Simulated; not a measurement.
**Lattice dynamics of TlSe (Pm-3m)**

Aim: the vibrations of TlSe (Pm-3m), their spectra, and whether the structure is stable.

Method: DFT PBEsol, scalar-relativistic, plane waves, PAW; PAW set soft_1.

Most raw output is cut from this account.

### 1. The starting structure

It takes space group Pm-3m (No. 221, cubic). Conventional cell: a = 3.753 Å, b = 3.753 Å, c = 3.753 Å, α = 90.00°, β = 90.00°, γ = 90.00°. Tl has 8 Se at 3.25 Å nearest. Se has 8 Tl at 3.25 Å nearest. Farther neighbours and most contacts between anions are not listed.

### 2. Relaxation

Harmonic phonons are second derivatives at a point where the forces vanish, and they are wanted at zero stress, so atoms and cell are relaxed first.

input.yaml reads:

```yaml
crystal:
  lattice:
    - [3.752654, 0.0, 0.0]
    - [0.0, 3.752654, 0.0]
    - [0.0, 0.0, 3.752654]
  atoms:
    - { symbol: Tl, position: [0.5, 0.5, 0.5] }
    - { symbol: Se, position: [0.0, 0.0, 0.0] }
kpoints:
  mp_grid: { grid: [12, 12, 12] }
hamiltonian:
  xc: pbesol
  pseudopotentials: { kind: paw, paw: { folder: soft_1 }, xc_functional: pbe }
scf:
  occupations: { method: gaussian, width: 0.1 }
output:
  forces: true
  stress: true
  eigenvalues: true
relax:
  adjacent_minimum: "off"
  f_tol: 0.005
  max_steps: 80
  cell: { stress_tol: 0.05 }
```

On the command line:

```sh
> dft run input.yaml --threads 4 --pin off --max-ram 10240MiB --backend cpu --events-out ev --progress --plain --runs-dir out
```

The job ended after 7.6 s (4 threads of Arm Neoverse V1, shared host; peak memory 0.41 GiB).

Relaxation path:

```
step  energy less that of the first step (eV)  largest force component (eV/Å)  pressure (GPa)  volume (Å³)
   1                                   0.0000                          0.0000           -3.23        52.85
   2                                  -0.0456                          0.0000           -0.26        48.97
   3                                  -0.0458                          0.0000            0.06        48.66
   4                                  -0.0458                          0.0000            0.00        48.72
  5*                                  -0.0455                          0.0000            0.00        48.72
```

Relaxation steps marked * repeat the geometry before them on a plane-wave basis chosen anew for their cell, so energy and pressure can jump there.

Forces are held to the 48 operations that the run works with; a distortion that breaks them can't arise in this run.

```csv
"conventional cell, symmetrised",before,after,change
a (Å),3.753,3.652,-2.7 %
b (Å),3.753,3.652,-2.7 %
c (Å),3.753,3.652,-2.7 %
volume (Å³/atom),26.42,24.36,-7.8 %
```

Final coordinates:

```cif
data_structure
_symmetry_space_group_name_H-M 'P 1'
_symmetry_Int_Tables_number 1
_cell_length_a 3.6523
_cell_length_b 3.6523
_cell_length_c 3.6523
_cell_angle_alpha 90.000
_cell_angle_beta 90.000
_cell_angle_gamma 90.000
_cell_volume 48.72
loop_
_atom_site_label
_atom_site_type_symbol
_atom_site_fract_x
_atom_site_fract_y
_atom_site_fract_z
_atom_site_occupancy
Tl1 Tl 0.50000 0.50000 0.50000 1
Se2 Se 0.00000 0.00000 0.00000 1
```

This step gave:

```yaml
pressure: -0.001897 GPa
volume_per_atom: 24.36 Å³
gap_on_the_k_mesh: 0 eV
```

In this step the volume went from 26.42 to 24.36 Å³/atom.

### 3. Tight relaxation

Phonons need a cell at rest on their own settings, so the relaxation is repeated with tight tolerances on forces and stress, using the mesh and the filling of the phonon run that follows.

input.yaml, the sections that differ from step 2:

```yaml
crystal:
  lattice:
    - [3.6522643581, 0.0, 0.0]
    - [0.0, 3.6522643581, 0.0]
    - [0.0, 0.0, 3.6522643581]
  atoms:
    - { symbol: Tl, position: [0.5, 0.5, 0.5] }
    - { symbol: Se, position: [0.0, 0.0, 0.0] }
scf:
  occupations: { method: methfessel_paxton, width: 0.2 }
relax:
  adjacent_minimum: "off"
  f_tol: 0.001
  max_steps: 60
  cell: { stress_tol: 0.01 }
# kpoints, hamiltonian, output: as in step 2
```

The job ended after 4.5 s (4 threads; peak memory 0.4 GiB).

Little changed from the start: no atom moved by 0.005 Å and no cell edge by 0.1 %.

This step gave:

```yaml
pressure: 0.002046 GPa
volume_per_atom: 24.35 Å³
```

The forces vanish by symmetry and the pressure is 0.002 GPa, within the tolerances set. The cell now holds 24.35 Å³/atom.

### 4. Zone-centre response

The zone centre comes first: it holds the modes that light can see, as far as symmetry allows. No field response is asked, since the mesh shows no gap.

input.yaml, the sections that differ from step 3:

```yaml
crystal:
  lattice:
    - [3.6518677249, 0.0, 0.0]
    - [0.0, 3.6518677249, 0.0]
    - [0.0, 0.0, 3.6518677249]
  atoms:
    - { symbol: Tl, position: [0.5, 0.5, 0.5] }
    - { symbol: Se, position: [0.0, 0.0, 0.0] }
output:
  eigenvalues: true
phonons:
  method: dfpt
# kpoints, hamiltonian, scf: as in step 3
# relax: removed
```

It took 16 s on 4 threads; peak memory 0.79 GiB; 60 s of CPU time.

Numbers from this step:

* sum-rule residual before enforcement: 1.94e-5 eV/Å²
* point group: m-3m
* highest optical mode at the zone centre (no LO-TO term): 48.01 cm⁻¹
* lowest optical zone-centre mode: 48.01 cm⁻¹

Patterns of degenerate modes are one choice out of their space. Modes at Γ, with each element's share of the kinetic energy:

```
mode  frequency (cm⁻¹)  symmetry  Tl %  Se %
   1               0.0  acoustic    72    28
   2               0.0  acoustic    72    28
   3               0.0  acoustic    72    28
   4              48.0       T1u    28    72
   5              48.0       T1u    28    72
   6              48.0       T1u    28    72
```

Displacements in mode 4 (48.0 cm⁻¹), the largest set to 1:
```
Tl1  0.00  0.06 -0.39
Se2  0.00 -0.17  1.00
```

Before it was imposed, the acoustic sum rule was missed by 1.9e-5 eV/Å². Small misses are needed for a sound result but don't prove that mesh and cutoff are converged. The lowest optical mode is real, 48.0 cm⁻¹.

### 5. Response at finite wavevector

Stability and thermal properties need the whole zone. Linear response on a 4×4×4 q mesh gives force constants as far as a supercell of that size would.

Edit input.yaml of step 4 so:

```diff
@@ -19 +19,8 @@
   method: dfpt
+  qmesh: [4, 4, 4]
+  temperatures: { t_max: 1000, t_step: 50 }
+  qpath:
+    path:
+      - [[0.0, 0.0, 0.0], [0.0, 0.5, 0.0], [0.5, 0.5, 0.0], [0.0, 0.0, 0.0], [0.5, 0.5, 0.5], [0.0, 0.5, 0.0]]
+      - [[0.5, 0.5, 0.5], [0.5, 0.5, 0.0]]
+    npoints: 10
```

The job ended after 7.8 min (4 threads; peak memory 2.2 GiB).

This step gave:

```yaml
sum_rule_residual_before_enforcement: 1.85e-5 eV/Å²
lowest_frequency_on_the_path: -94.77 cm⁻¹
highest_frequency_on_the_path_or_at_a_solved_wavevector: 114.2 cm⁻¹
lowest_mode_on_the_q_mesh_acoustic_modes_at_gamma_apart: -94.77 cm⁻¹
```

Frequencies (cm⁻¹) solved at each irreducible wavevector; negative means imaginary. Frequencies by wavevector, by row:

```csv
q in reciprocal lattice units,star,mode 1,mode 2,mode 3,mode 4,mode 5,mode 6
0 0 0,1,0,0,0,48,48,48
0 0 0.25,6,-26.4,-26.4,27.4,27.4,54.2,76.4
0 0 -0.5,3,-7.8,-7.8,30.6,30.6,75.5,81.5
0 0.25 0.25,12,-63.7,25.5,38,55.6,67.3,88
0 0.25 -0.5,12,-69.2,26.4,40.5,60.5,82.9,94.4
0 -0.5 -0.5,3,-94.8,18.8,51.8,51.8,114.2,114.2
0.25 0.25 0.25,8,44,44,44.7,61.2,80.2,80.2
0.25 0.25 -0.5,12,39.9,50.8,55.4,67.1,73.2,96.2
0.25 -0.5 -0.5,6,48.9,56.2,56.2,62.6,101.8,101.8
-0.5 -0.5 -0.5,1,62.7,62.7,62.7,87,87,87
```

Interpolated from a 4×4×4 q mesh. The phonon branches at the labelled points (cm⁻¹):

| point | branch 1 | branch 2 | branch 3 | branch 4 | branch 5 | branch 6 |
| --- | --- | --- | --- | --- | --- | --- |
| Γ | 0 | 0 | 0 | 48 | 48 | 48 |
| halfway | -26 | -26 | 27 | 27 | 54 | 76 |
| X | -8 | -8 | 31 | 31 | 76 | 82 |
| halfway | -69 | 26 | 40 | 60 | 83 | 94 |
| M | -95 | 19 | 52 | 52 | 114 | 114 |
| halfway | -64 | 26 | 38 | 56 | 67 | 88 |
| Γ | 0 | 0 | 0 | 48 | 48 | 48 |
| halfway | 44 | 44 | 45 | 61 | 80 | 80 |
| R | 63 | 63 | 63 | 87 | 87 | 87 |
| halfway | 40 | 51 | 55 | 67 | 73 | 96 |
| X | -8 | -8 | 31 | 31 | 76 | 82 |
| jump to R | 63 | 63 | 63 | 87 | 87 | 87 |
| halfway | 49 | 56 | 56 | 63 | 102 | 102 |
| M | -95 | 19 | 52 | 52 | 114 | 114 |

Tetrahedra on a 20×20×20 mesh, mean over bins of 2 cm-1. Interpolated from a 4×4×4 q mesh. The phonon density of states by wavenumber; read off at these points:

wavenumber (cm⁻¹), phonon density of states (1/cm⁻¹/cell) and a bar:
```
    -95.0      0.000 
    -89.0      0.003 #
    -83.0      0.004 #
    -77.0      0.006 #
    -73.0      0.006 #
    -67.0      0.007 ##
    -61.0      0.008 ##
    -55.0      0.009 ##
    -49.0      0.010 ##
    -43.0      0.010 ##
    -39.0      0.010 ##
    -33.0      0.012 ###
    -27.0      0.012 ###
    -21.0      0.010 ##
    -15.0      0.008 ##
     -9.0      0.006 #
     -5.0      0.006 #
      1.0      0.006 #
      7.0      0.006 #
     13.0      0.006 #
     19.0      0.011 ##
     25.0      0.041 #########
     29.0      0.114 ########################
     35.0      0.062 #############
     41.0      0.075 ################
     47.0      0.073 ################
     53.0      0.072 ###############
     59.0      0.140 ##############################
     63.0      0.035 #######
     69.0      0.037 ########
     73.0      0.048 ##########
     75.0      0.034 #######
     81.0      0.034 #######
     87.0      0.055 ############
     93.0      0.061 #############
     97.0      0.065 ##############
    103.0      0.028 ######
    109.0      0.014 ###
    115.0      0.000
```

The partial phonon density of states has structure finer than the step of the table below, so its rows give means over 10 cm⁻¹, whole bins alone (the curve runs from -104 to 127 cm⁻¹). Peaks (cm⁻¹: height): Se -51.6: 0.0155, -40.0: 0.0162, 38.3: 0.0296, 55.7: 0.0289, 70.2: 0.0245, 94.9: 0.0593; Tl 28.2: 0.0876, 57.2: 0.0974.

Phonopy on the run's constants, 15x15x15 mesh, Gaussian sigma 2.0 cm-1. Interpolated from a 4×4×4 q mesh. The partial phonon density of states by wavenumber; means over each step; values in 1/cm⁻¹/cell:

| wavenumber (cm⁻¹) | Se | Tl |
| --- | --- | --- |
| -90 | 0.00207 | 0 |
| -80 | 0.00546 | 9.9e-6 |
| -70 | 0.00643 | 3.0e-5 |
| -60 | 0.00865 | 4.3e-5 |
| -50 | 0.0110 | 4.9e-5 |
| -40 | 0.0117 | 8.0e-5 |
| -30 | 0.0107 | 2.1e-4 |
| -20 | 0.00958 | 5.8e-4 |
| -10 | 0.00550 | 8.7e-4 |
| 0 | 0.00101 | 3.9e-4 |
| 10 | 0.00330 | 0.00180 |
| 20 | 0.00197 | 0.0117 |
| 30 | 0.0127 | 0.0729 |
| 40 | 0.0224 | 0.0540 |
| 50 | 0.0124 | 0.0580 |
| 60 | 0.0198 | 0.0650 |
| 70 | 0.0182 | 0.0205 |
| 80 | 0.0327 | 0.00545 |
| 90 | 0.0530 | 0.00391 |
| 100 | 0.0398 | 0.00343 |
| 110 | 0.0112 | 9.8e-4 |
| 120 | 2.6e-4 | 2.1e-5 |

Second derivatives of the energy by pair, one row for each kind of neighbour of each atom listed. Each entry sums the pair over the periodic images of the supercell that the q mesh stands for, and in a polar crystal it holds the long-range dipole part too. Force constants by pair, by row:

```
atom  neighbour  distance (Å)  third of the trace (eV/Å²)  along the pair's line (eV/Å²)
 Tl1     itself             0                       1.858                              –
 Tl1         Se         3.163                     -0.0409                        -0.3078
 Tl1         Tl         3.652                     -0.1607                        -0.6484
 Tl1         Tl         5.165                     -0.0101                         -0.088
 Tl1         Se         6.056                      0.0017                         0.0267
 Tl1         Tl         6.325                     -0.0432                        -0.1417
 Tl1         Tl         7.304                     -0.0125                        -0.0503
 Se2     itself             0                       1.198                              –
 Se2         Tl         3.163                     -0.0409                        -0.3078
 Se2         Se         3.652                     -0.2195                        -0.8685
 Se2         Se         5.165                      0.0359                         0.1913
 Se2         Tl         6.056                      0.0017                         0.0267
 Se2         Se         6.325                      0.0145                         0.0374
 Se2         Se         7.304                     -0.0472                        -0.2816
```

Symmetry leaves 10 wavevectors to solve. The lowest mode among them, the acoustic zeros apart, lies at q = (0, -0.5, -0.5) and is imaginary, 94.8i cm⁻¹, so the energy falls along it.

### 6. Another isotope, element Se, natural mass 78.971 amu

An isotope changes the mass and not the force constants, so no new electronic calculation is needed; the shifts show which modes move this element.

The same force constants with the mass of Se changed from 78.971 to 81.917 u (phonopy, no LO-TO term). Both lists are sorted by frequency; levels can cross, so a row need not hold one and the same mode. Modes under 3 cm⁻¹ are left out. Isotope shifts, by row:

```
          q  rank  natural mass (cm⁻¹)  changed mass (cm⁻¹)
      0 0 0     4                48.01                47.39
      0 0 0     5                48.01                47.39
      0 0 0     6                48.01                47.39
   0 0 0.25     1               -26.41               -25.95
   0 0 0.25     2               -26.41               -25.95
   0 0 0.25     3                27.41                27.39
   0 0 0.25     4                27.41                27.39
   0 0 0.25     5                54.16                54.09
   0 0 0.25     6                76.42                75.13
   0 0 -0.5     1                -7.85                -7.71
   0 0 -0.5     2                -7.85                -7.71
   0 0 -0.5     3                30.63                30.63
   0 0 -0.5     4                30.63                30.63
   0 0 -0.5     5                75.53                75.53
   0 0 -0.5     6                81.51                80.03
0 0.25 0.25     1               -63.68               -62.53
0 0.25 0.25     2                25.52                25.52
0 0.25 0.25     3                38.02                37.95
0 0.25 0.25     4                55.57                55.23
0 0.25 0.25     5                67.34                66.52
0 0.25 0.25     6                87.99                86.54
```

A mode of this element alone would shift by -1.81 %. The highest zone-centre frequency without the field goes from 48.0 to 47.4 cm⁻¹ (-1.3 %). The product of the frequency ratios over all optical modes at Γ is 0.962; the product rule, (m/m′)^(3k/2) (M′/M)^(3/2) with k = 1 such atoms and M the mass of the cell, gives 0.961.

### 7. Isotope substitution, element Tl, natural mass 204.38 amu

The same for Tl, from 204.38 to 202.97 u.

A mode of this element alone would shift by +0.35 %. The highest zone-centre frequency without the field goes from 48.0 to 48.1 cm⁻¹ (+0.1 %). The product of the frequency ratios over all optical modes at Γ is 1.003; the product rule, (m/m′)^(3k/2) (M′/M)^(3/2) with k = 1 such atoms and M the mass of the cell, gives 1.003.

### 8. Summary of results

```json
{
 "space group after relaxation (within 0.01 Å)": "Pm-3m",
 "volume per atom": "24.4 Å³",
 "electronic character": "no gap on this mesh",
 "highest optical mode at the zone centre (no LO-TO term)": "48.0 cm⁻¹",
 "lowest optical zone-centre mode": "48.0 cm⁻¹",
 "lowest mode on the q mesh (acoustic modes at Γ apart)": "-94.8 cm⁻¹",
 "highest frequency on the path or at a solved wavevector": "114 cm⁻¹",
 "imaginary modes on the 4×4×4 q mesh": "yes"
}
```

Modes are clearly imaginary (beyond 10i cm⁻¹) at 4 of the 10 irreducible wavevectors, most at q = (0, -0.5, -0.5) (94.8i cm⁻¹), so this structure is not a minimum of the energy. The optical modes at Γ form one degenerate level at 48 cm⁻¹. The highest mode in this list at Γ, 48.0 cm⁻¹, is mostly motion of Se (72 % of the kinetic energy). With no gap, or one that is small against the smearing, the frequencies hang on the k mesh and the smearing, most of all near Kohn anomalies. The phonon runs are without spin polarisation, although the cell has an odd electron count. Spin-orbit coupling is left out, which can matter for the heavy elements here. The PAW files were made for PBE and serve the other functionals too. A phonon run warned that its eigensolver left some bands unconverged in a pass. These are harmonic frequencies at zero temperature: anharmonic shifts, linewidths and thermal expansion are left out.

[Logs are printed without paths, hosts, clocks, repeated set-up lines and the standing remarks that a program may print on its own settings, such as how far it seeks lower states.]

[Hosts, paths, dates, database ids (printed as entryN), source tags and the programs' standing remarks are cut or masked in the printed files.]
